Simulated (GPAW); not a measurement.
Entries from a set of simulations; values are calculated unless marked as measured.

```xyz
2
Lattice="0.000 2.254 2.254 2.254 0.000 2.254 2.254 2.254 0.000" Properties=species:S:1:pos:R:3 pbc="T T T" subject="GaN (F-43m): G0W0 with GPAW, start to end" method="DFT, PBE, plane waves, PAW (and 1 further level or step)" program="GPAW 26.7.0" settings_of_one_run="cutoff 600 eV, GPAW PAW setups 1.2.1 data release, 6×6×6 k-mesh, nbands 130" cost="4 runs, 58 s in all on 4 MPI ranks of Intel Xeon Platinum 8375C at 2.90GHz (Ice Lake), shared host (the runs of this entry)" notes="The cell and positions are those that the Materials Project relaxed with its own functionals (PBE, PBE+U or r2SCAN), kept fixed. This is not the form that GaN usually takes at ambient conditions. Limits: no spin-orbit coupling. Bands and cutoff are finite, so the gap is not at the basis limit. The miss can reach some tenths of an eV and take either sign; the mesh is an error of its own." pbe_gap="1.80 eV, direct" g0w0_gap_on_the_mesh="3.26 eV" gw_settings="6×6×6 mesh, 120 bands, screening to 175 eV, Godby-Needs plasmon pole" known_limits="not at the basis limit; no spin-orbit coupling"
Ga    0.000    0.000    0.000
N     3.380    3.380    3.380
```

[Paths, hosts, dates, memory and timing lines, banners, echoed tables and standing remarks are left out of the program output.]

[Logs are printed without paths, hosts, clocks, repeated set-up lines and the standing remarks that a program may print on its own settings, such as how far it seeks lower states.]

[Runs of the session that timed out or met a known fault of the program may be left out.]

[Hosts, paths, dates, database ids (printed as entryN), source tags and the programs' standing remarks are cut or masked in the printed files.]
